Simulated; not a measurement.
**TiO2: deformation potentials from strained cells**

Aim: how do the band edges of TiO2 move and split under small strains? The cell was relaxed beforehand at this level; its volume lies 64.0 % under that of the starting entry.

Main program and level: unnamed code; DFT PBEsol, scalar-relativistic, plane waves, PAW; PAW set soft_1.

This is a report of a sequence of runs, with most program output left out.

## (1) The starting structure

It takes space group Pmm2 (No. 25, orthorhombic). Conventional cell: a = 3.136 Å, b = 5.680 Å, c = 3.823 Å, α = 90.00°, β = 90.00°, γ = 90.00°. Nearest to Ti lie 6 O at 1.69 to 2.13 Å. Nearest to Ti lie 4 O at 1.80 to 1.83 Å. Nearest to O lie 3 Ti at 1.83 to 2.05 Å. Nearest to O lie 2 Ti at 1.80 Å. O has 2 Ti at 1.69 to 2.13 Å nearest. Farther neighbours and most contacts between anions are not listed.

## (2) Tighter thresholds

The runs that follow take small differences, which need a base closer to rest than an ordinary relaxation gives.

Contents of input.yaml:

```yaml
crystal:
  lattice:
    - [3.1359624239, -5.6795179336, 0.0]
    - [3.1359624239, 5.6795179336, 0.0]
    - [0.0, 0.0, 3.8231175545]
  atoms:
    - { symbol: Ti, position: [0.7499980055, 0.2500019945, 1.2098413416] }
    - { symbol: Ti, position: [0.2499998747, 0.2499998747, 0.890325268] }
    - { symbol: Ti, position: [0.2500019945, 0.7499980055, 1.2098413416] }
    - { symbol: Ti, position: [0.7500001253, 0.7500001253, 0.890325268] }
    - { symbol: O, position: [0.6153435928, 0.8846491866, 0.1545480951] }
    - { symbol: O, position: [0.0, 0.0, 0.6573091557] }
    - { symbol: O, position: [0.7500066934, 0.2499933066, 0.6526797965] }
    - { symbol: O, position: [0.3846564072, 0.1153508134, 0.1545480951] }
    - { symbol: O, position: [0.2499933066, 0.7500066934, 0.6526797965] }
    - { symbol: O, position: [0.8846491866, 0.6153435928, 0.1545480951] }
    - { symbol: O, position: [0.1153508134, 0.3846564072, 0.1545480951] }
    - { symbol: O, position: [0.5, 0.5, 0.6573076516] }
kpoints:
  mp_grid: { grid: [4, 4, 6] }
hamiltonian:
  xc: pbesol
  pseudopotentials: { kind: paw, paw: { folder: soft_1 }, xc_functional: pbe }
scf:
  occupations: { method: fixed }
output:
  forces: true
  stress: true
  eigenvalues: true
  write_density: true
  write_potential: true
  elf: true
  volumetric_format: npy
basis:
  ecutwfc: 600.0
relax:
  adjacent_minimum: "off"
  f_tol: 0.001
  max_steps: 60
  cell: { stress_tol: 0.01 }
```

The run is started by

```bash
> dft run input.yaml --threads 4 --pin off --max-ram 16384MiB --backend cpu --events-out ev --progress --plain --runs-dir out
```

It took 35 s on 4 threads of Arm Neoverse V1, shared host; peak memory 0.76 GiB; 2.3 min of CPU time.

Little changed from the start: no atom moved by 0.005 Å and no cell edge by 0.1 %.

This step gave:

```
free energy                         : -14397.1555 eV
pressure                            : 1.26e-4 GPa
energy per atom                     : -1199.7630 eV
volume per atom                     : 11.35 Å³/atom
VBM k                               : 0, 0, -0.5
CBM k                               : -0.5, -0.5, -0.5
gap on the ground-state mesh        : 2.395 eV
direct gap on the ground-state mesh : 2.679 eV
```

## (3) Curvature at the band edges

The curvature is taken from levels at small steps around each extremum, in 13 directions and at two step lengths.

Contents of input.yaml:

```yaml
crystal:
  lattice:
    - [3.1359913495, -5.6793721137, 0.0]
    - [3.1359913495, 5.6793721137, 0.0]
    - [0.0, 0.0, 3.8232371774]
  atoms:
    - { symbol: Ti, position: [0.75, 0.25, 1.2098512036] }
    - { symbol: Ti, position: [0.25, 0.25, 0.8903271109] }
    - { symbol: Ti, position: [0.25, 0.75, 1.2098512036] }
    - { symbol: Ti, position: [0.75, 0.75, 0.8903271109] }
    - { symbol: O, position: [0.6153417894, 0.8846582106, 0.1545354532] }
    - { symbol: O, position: [0.0, 0.0, 0.6573198688] }
    - { symbol: O, position: [0.75, 0.25, 0.6526819102] }
    - { symbol: O, position: [0.3846582106, 0.1153417894, 0.1545354532] }
    - { symbol: O, position: [0.25, 0.75, 0.6526819102] }
    - { symbol: O, position: [0.8846582106, 0.6153417894, 0.1545354532] }
    - { symbol: O, position: [0.1153417894, 0.3846582106, 0.1545354532] }
    - { symbol: O, position: [0.5, 0.5, 0.6573198688] }
kpoints:
  mp_grid: { grid: [4, 4, 6] }
hamiltonian:
  xc: pbesol
  pseudopotentials: { kind: paw, paw: { folder: soft_1 }, xc_functional: pbe }
scf:
  occupations: { method: gaussian, width: 0.01 }
  n_extra_bands: 18
output:
  eigenvalues: true
  eigenstates:
    kpoints:
      - [-0.5, -0.5, -0.5]
      - [-0.496007132, -0.496007132, -0.5]
      - [-0.507231201, -0.492768799, -0.5]
      - [-0.5, -0.5, -0.495132103]
      - [-0.502289847, -0.492063384, -0.5]
      - [-0.492063384, -0.502289847, -0.5]
      - [-0.497176616, -0.497176616, -0.496557877]
      - [-0.497176616, -0.497176616, -0.503442123]
      [... 257 more points cut here ...]
basis:
  ecutwfc: 600.0
checkpoint:
  read: start.run
  write: ck
  compress: false
  write_wavefunctions: false
  write_every: 100000
```

Elapsed: 1.8 min, on 4 threads; peak memory 2 GiB; 7.3 min of CPU time.

This step gave:

```
gap                             : 2.395 eV
least direct gap at the extrema : 2.679 eV
```

Principal masses from central differences at 0.008 and 0.03 1/Å; none where several bands meet, where no mass tensor could be fitted or where the gap at the point is too small for a parabola. Band extrema:

```csv
band,point,k1,k2,k3,valleys in the zone,degeneracy,E - E_VBM (eV),direct gap there (eV),m1 (m_e),m2 (m_e),m3 (m_e),DOS mass of one valley (m_e),conductivity mass (m_e),non-parabolicity (1/eV)
conduction,U,-0.5,-0.5,-0.5,1,1,2.395,2.964,1.67,2.79,5.17,2.89,2.61,-
conduction,Γ,0,0,0,1,1,2.511,2.837,1.69,2.89,11.7,3.85,2.94,-
conduction,"(0.2,-0.52,0)",0.1997,0.4757,0,4,1,2.533,2.905,1.79,7.6,8.63,4.9,3.73,-
valence,Z,0,0,-0.5,1,1,0,2.679,0.982,2.12,2.97,1.84,1.64,-
valence,"(-0.56,0.44,0)",0.4351,0.435,0,2,1,-0.2989,2.846,0.506,2.39,2.72,1.49,1.09,-
```

The refined gap is 2.395 eV, within a few meV of the value on the ground-state mesh.

## (4) Strained cell: uniform, +0.5 %

Uniform scaling of the cell gives the volume potentials and the stiffness against it.

The cell differs from the one that the last finished run ended in (a 6.488 → 6.520 Å, b 6.488 → 6.520 Å, c 3.823 → 3.842 Å).

Contents of input.yaml:

```yaml
crystal:
  lattice:
    - [3.1516713062, -5.7077689742, 0.0]
    - [3.1516713062, 5.7077689742, 0.0]
    - [0.0, 0.0, 3.8423533633]
  atoms:
    - { symbol: Ti, position: [0.75, 0.25, 1.2098512036] }
    - { symbol: Ti, position: [0.25, 0.25, 0.8903271109] }
    - { symbol: Ti, position: [0.25, 0.75, 1.2098512036] }
    - { symbol: Ti, position: [0.75, 0.75, 0.8903271109] }
    - { symbol: O, position: [0.6153417894, 0.8846582106, 0.1545354532] }
    - { symbol: O, position: [0.0, 0.0, 0.6573198688] }
    - { symbol: O, position: [0.75, 0.25, 0.6526819102] }
    - { symbol: O, position: [0.3846582106, 0.1153417894, 0.1545354532] }
    - { symbol: O, position: [0.25, 0.75, 0.6526819102] }
    - { symbol: O, position: [0.8846582106, 0.6153417894, 0.1545354532] }
    - { symbol: O, position: [0.1153417894, 0.3846582106, 0.1545354532] }
    - { symbol: O, position: [0.5, 0.5, 0.6573198688] }
kpoints:
  mp_grid: { grid: [4, 4, 6] }
hamiltonian:
  xc: pbesol
  pseudopotentials: { kind: paw, paw: { folder: soft_1 }, xc_functional: pbe }
scf:
  occupations: { method: gaussian, width: 0.01 }
  n_extra_bands: 11
output:
  forces: true
  stress: true
  eigenvalues: true
  eigenstates:
    kpoints:
      - [0.5, 0.5, 0.5]
      - [0.0, 0.0, 0.0]
      - [-0.199741473, -0.475741184, 0.0]
      - [-0.475741184, -0.199741473, 0.0]
      - [0.0, 0.0, 0.5]
  write_potential: true
  volumetric_format: npy
basis:
  ecutwfc: 600.0
relax:
  adjacent_minimum: "off"
  f_tol: 0.002
  max_steps: 30
```

It took 64 s on 4 threads; peak memory 0.76 GiB; 4.1 min of CPU time.

Relaxation path:

```csv
step,energy less that of the first step (eV),largest force component (eV/Å)
1,0.0000,0.2480
2,-0.0071,0.1736
3,-0.0089,0.0741
4,-0.0091,0.0142
5,-0.0091,0.0050
6,-0.0091,0.0001
```

Forces are held to the 8 operations that the run works with; a distortion that breaks them can't arise in this run.

The atoms that moved most (Å):

```csv
atom,dx,dy,dz,length
O6,0.000,0.000,0.022,0.022
O12,0.000,0.000,0.022,0.022
O9,0.000,0.000,-0.016,0.016
O7,0.000,0.000,-0.016,0.016
Ti2,0.000,0.000,0.011,0.011
Ti4,0.000,0.000,0.011,0.011
O8,0.000,-0.004,-0.007,0.008
O11,0.000,0.004,-0.007,0.008
```

The relaxed structure:

```xyz
12
Lattice="3.1517 -5.7078 0.0000 3.1517 5.7078 0.0000 0.0000 0.0000 3.8424" Properties=species:S:1:pos:R:3 pbc="T T T"
Ti    3.1517   -2.8539    4.6444
Ti    1.5758    0.0000    3.4318
Ti    3.1517    2.8539    4.6444
Ti    4.7275    0.0000    3.4318
O     4.7275    1.5409    0.5872
O     0.0000    0.0000    2.5480
O     3.1517   -2.8539    2.4922
O     1.5758   -1.5409    0.5872
O     3.1517    2.8539    2.4922
O     4.7275   -1.5409    0.5872
O     1.5758    1.5409    0.5872
O     3.1517    0.0000    2.5480
```

From the run's Fermi level; bands 1 to 48 are filled. Levels at the listed points:

```csv
k1,k2,k3,band 46 (eV),band 47 (eV),band 48 (eV),band 49 (eV),band 50 (eV),band 51 (eV)
0.5,0.5,0.5,-2.151,-1.966,-1.772,1.2,1.928,1.943
0,0,0,-1.864,-1.573,-1.557,1.334,1.639,1.721
-0.1997,-0.4757,0,-1.897,-1.759,-1.585,1.334,1.596,1.747
-0.4757,-0.1997,0,-1.897,-1.759,-1.585,1.334,1.596,1.747
0,0,0.5,-2.062,-1.256,-1.2,1.486,1.587,1.962
```

The pressure is -1.61 GPa.

## (5) Strained cell: uniform, -0.5 %

The same strain reversed: the difference of the two runs gives the linear term.

The cell differs from the one that the last finished run ended in (a 6.520 → 6.455 Å, b 6.520 → 6.455 Å, c 3.842 → 3.804 Å).

Edit input.yaml of step 4 so:

```diff
@@ -2,5 +2,5 @@
   lattice:
-    - [3.1516713062, -5.7077689742, 0.0]
-    - [3.1516713062, 5.7077689742, 0.0]
-    - [0.0, 0.0, 3.8423533633]
+    - [3.1203113927, -5.6509752531, 0.0]
+    - [3.1203113927, 5.6509752531, 0.0]
+    - [0.0, 0.0, 3.8041209915]
   atoms:
```

Elapsed: 63 s, on 4 threads; peak memory 0.75 GiB.

The steps of the relaxation:

```csv
step,energy less that of the first step (eV),largest force component (eV/Å)
1,0.0000,0.2563
2,-0.0072,0.1728
3,-0.0090,0.0751
4,-0.0092,0.0190
5,-0.0093,0.0050
6,-0.0093,0.0002
```

Forces are held to the 8 operations that the run works with; a distortion that breaks them can't arise in this run.

The atoms that moved most (Å):

```csv
atom,dx,dy,dz,length
O6,0.000,0.000,-0.022,0.022
O12,0.000,0.000,-0.022,0.022
O9,0.000,0.000,0.015,0.015
O7,0.000,0.000,0.015,0.015
Ti2,0.000,0.000,-0.011,0.011
Ti4,0.000,0.000,-0.011,0.011
O5,0.000,-0.004,0.007,0.008
O10,0.000,0.004,0.007,0.008
```

Final coordinates:

```xyz
12
Lattice="3.1203 -5.6510 0.0000 3.1203 5.6510 0.0000 0.0000 0.0000 3.8041" Properties=species:S:1:pos:R:3 pbc="T T T"
Ti    3.1203   -2.8255    4.6065
Ti    1.5602    0.0000    3.3762
Ti    3.1203    2.8255    4.6065
Ti    4.6805    0.0000    3.3762
O     4.6805    1.5182    0.5945
O     0.0000    0.0000    2.4787
O     3.1203   -2.8255    2.4982
O     1.5602   -1.5182    0.5945
O     3.1203    2.8255    2.4982
O     4.6805   -1.5182    0.5945
O     1.5602    1.5182    0.5945
O     3.1203    0.0000    2.4787
```

From the run's Fermi level; bands 1 to 48 are filled. Levels at the listed points:

```csv
k1,k2,k3,band 46 (eV),band 47 (eV),band 48 (eV),band 49 (eV),band 50 (eV),band 51 (eV)
0.5,0.5,0.5,-2.186,-1.986,-1.76,1.196,1.955,1.993
0,0,0,-1.806,-1.556,-1.49,1.293,1.663,1.754
-0.1997,-0.4757,0,-1.842,-1.726,-1.553,1.338,1.577,1.759
-0.4757,-0.1997,0,-1.842,-1.726,-1.553,1.338,1.577,1.759
0,0,0.5,-2.054,-1.265,-1.196,1.478,1.605,2.012
```

The pressure is 1.76 GPa.

## (6) Strained cell: along x, +0.5 %

A stretch along x gives the potentials and stresses for that axis.

The cell differs from the one that the last finished run ended in (a 6.455 → 6.495 Å, b 6.455 → 6.495 Å, c 3.804 → 3.823 Å, γ 122.2 → 121.9°).

Edit input.yaml of step 5 so:

```diff
@@ -2,5 +2,5 @@
   lattice:
-    - [3.1203113927, -5.6509752531, 0.0]
-    - [3.1203113927, 5.6509752531, 0.0]
-    - [0.0, 0.0, 3.8041209915]
+    - [3.1516713062, -5.6793721137, 0.0]
+    - [3.1516713062, 5.6793721137, 0.0]
+    - [0.0, 0.0, 3.8232371774]
   atoms:
```

Wall time 53 s (4 threads); peak memory 0.75 GiB; 3.4 min of CPU time.

Step by step:

```csv
step,energy less that of the first step (eV),largest force component (eV/Å)
1,0.0000,0.1462
2,-0.0012,0.0742
3,-0.0015,0.0037
4,-0.0015,0.0039
5,-0.0015,0.0014
```

The run keeps the 8 symmetry operations that it works with, so distortions that break them were not tested.

The relaxed structure:

```cif
data_structure
_symmetry_space_group_name_H-M 'P 1'
_symmetry_Int_Tables_number 1
_cell_length_a 6.4953
_cell_length_b 6.4953
_cell_length_c 3.8232
_cell_angle_alpha 90.000
_cell_angle_beta 90.000
_cell_angle_gamma 121.945
_cell_volume 136.87
loop_
_atom_site_label
_atom_site_type_symbol
_atom_site_fract_x
_atom_site_fract_y
_atom_site_fract_z
_atom_site_occupancy
Ti1 Ti 0.75000 0.25000 0.20905 1
Ti2 Ti 0.25000 0.25000 0.89019 1
Ti3 Ti 0.25000 0.75000 0.20905 1
Ti4 Ti 0.75000 0.75000 0.89019 1
O5 O 0.61523 0.88477 0.15426 1
O6 O 0.00000 0.00000 0.65968 1
O7 O 0.75000 0.25000 0.65180 1
O8 O 0.38477 0.11523 0.15426 1
O9 O 0.25000 0.75000 0.65180 1
O10 O 0.88477 0.61523 0.15426 1
O11 O 0.11523 0.38477 0.15426 1
O12 O 0.50000 0.50000 0.65968 1
```

From the run's Fermi level; bands 1 to 48 are filled. Levels at the listed points:

```csv
k1,k2,k3,band 46 (eV),band 47 (eV),band 48 (eV),band 49 (eV),band 50 (eV),band 51 (eV)
0.5,0.5,0.5,-2.154,-1.971,-1.776,1.204,1.951,1.96
0,0,0,-1.845,-1.557,-1.545,1.319,1.649,1.726
-0.1997,-0.4757,0,-1.881,-1.745,-1.577,1.337,1.596,1.735
-0.4757,-0.1997,0,-1.881,-1.745,-1.577,1.337,1.596,1.735
0,0,0.5,-2.036,-1.255,-1.204,1.49,1.593,1.979
```

First to last step the energy falls by 0.002 eV; the largest move, 0.009 Å, is that of O6 and 1 other atom alike.

## (7) Strained cell: along x, -0.5 %

The opposite sign, so that central differences cancel the even orders.

The cell differs from the one that the last finished run ended in (a 6.495 → 6.480 Å, b 6.495 → 6.480 Å, γ 121.9 → 122.4°).

Edit input.yaml of step 6 so:

```diff
@@ -2,4 +2,4 @@
   lattice:
-    - [3.1516713062, -5.6793721137, 0.0]
-    - [3.1516713062, 5.6793721137, 0.0]
+    - [3.1203113927, -5.6793721137, 0.0]
+    - [3.1203113927, 5.6793721137, 0.0]
     - [0.0, 0.0, 3.8232371774]
```

The job ended after 53 s (4 threads; peak memory 0.75 GiB).

Step by step:

```csv
step,energy less that of the first step (eV),largest force component (eV/Å)
1,0.0000,0.1532
2,-0.0013,0.0781
3,-0.0016,0.0036
4,-0.0016,0.0038
5,-0.0016,0.0017
```

Forces are held to the 8 operations that the run works with; a distortion that breaks them can't arise in this run.

Final coordinates:

```
Ti O
1.0
     3.12031   -5.67937    0.00000
     3.12031    5.67937    0.00000
     0.00000    0.00000    3.82324
Ti O
4 8
Direct
  0.75000 0.25000 0.21066
  0.25000 0.25000 0.89046
  0.25000 0.75000 0.21066
  0.75000 0.75000 0.89046
  0.61546 0.88454 0.15480
  0.00000 0.00000 0.65498
  0.75000 0.25000 0.65355
  0.38454 0.11546 0.15480
  0.25000 0.75000 0.65355
  0.88454 0.61546 0.15480
  0.11546 0.38454 0.15480
  0.50000 0.50000 0.65498
```

From the run's Fermi level; bands 1 to 48 are filled. Levels at the listed points:

```csv
k1,k2,k3,band 46 (eV),band 47 (eV),band 48 (eV),band 49 (eV),band 50 (eV),band 51 (eV)
0.5,0.5,0.5,-2.183,-1.981,-1.756,1.191,1.931,1.977
0,0,0,-1.825,-1.574,-1.5,1.309,1.653,1.751
-0.1997,-0.4757,0,-1.857,-1.741,-1.562,1.335,1.576,1.77
-0.4757,-0.1997,0,-1.857,-1.741,-1.562,1.335,1.576,1.77
0,0,0.5,-2.08,-1.265,-1.191,1.473,1.599,1.996
```

## (8) Strained cell: along y, +0.5 %

A stretch along y gives the potentials and stresses for that axis.

The cell differs from the one that the last finished run ended in (a 6.480 → 6.513 Å, b 6.480 → 6.513 Å).

Edit input.yaml of step 7 so:

```diff
@@ -2,4 +2,4 @@
   lattice:
-    - [3.1203113927, -5.6793721137, 0.0]
-    - [3.1203113927, 5.6793721137, 0.0]
+    - [3.1359913495, -5.7077689742, 0.0]
+    - [3.1359913495, 5.7077689742, 0.0]
     - [0.0, 0.0, 3.8232371774]
```

Run time: 55 s. Hardware: 4 threads; peak memory 0.75 GiB; 3.6 min of CPU time.

From the run's Fermi level; bands 1 to 48 are filled. Levels at the listed points:

```csv
k1,k2,k3,band 46 (eV),band 47 (eV),band 48 (eV),band 49 (eV),band 50 (eV),band 51 (eV)
0.5,0.5,0.5,-2.158,-1.969,-1.758,1.191,1.926,1.959
0,0,0,-1.827,-1.58,-1.513,1.32,1.645,1.725
-0.1997,-0.4757,0,-1.861,-1.75,-1.559,1.331,1.569,1.758
-0.4757,-0.1997,0,-1.861,-1.75,-1.559,1.331,1.569,1.758
0,0,0.5,-2.08,-1.253,-1.191,1.476,1.593,1.976
```

## (9) Strained cell: along y, -0.5 %

The cell differs from the one that the last finished run ended in (a 6.513 → 6.463 Å, b 6.513 → 6.463 Å, γ 122.4 → 121.9°).

Edit input.yaml of step 8 so:

```diff
@@ -2,4 +2,4 @@
   lattice:
-    - [3.1359913495, -5.7077689742, 0.0]
-    - [3.1359913495, 5.7077689742, 0.0]
+    - [3.1359913495, -5.6509752531, 0.0]
+    - [3.1359913495, 5.6509752531, 0.0]
     - [0.0, 0.0, 3.8232371774]
```

It took 57 s on 4 threads; peak memory 0.75 GiB.

(Part 1 of 2 ends here.)

[Launcher and loader lines and one remark on files are left out of these logs.]

[Logs are printed without paths, hosts, clocks, repeated set-up lines and the standing remarks that a program may print on its own settings, such as how far it seeks lower states.]

[Hosts, paths, dates, database ids (printed as entryN), source tags and the programs' standing remarks are cut or masked in the printed files.]
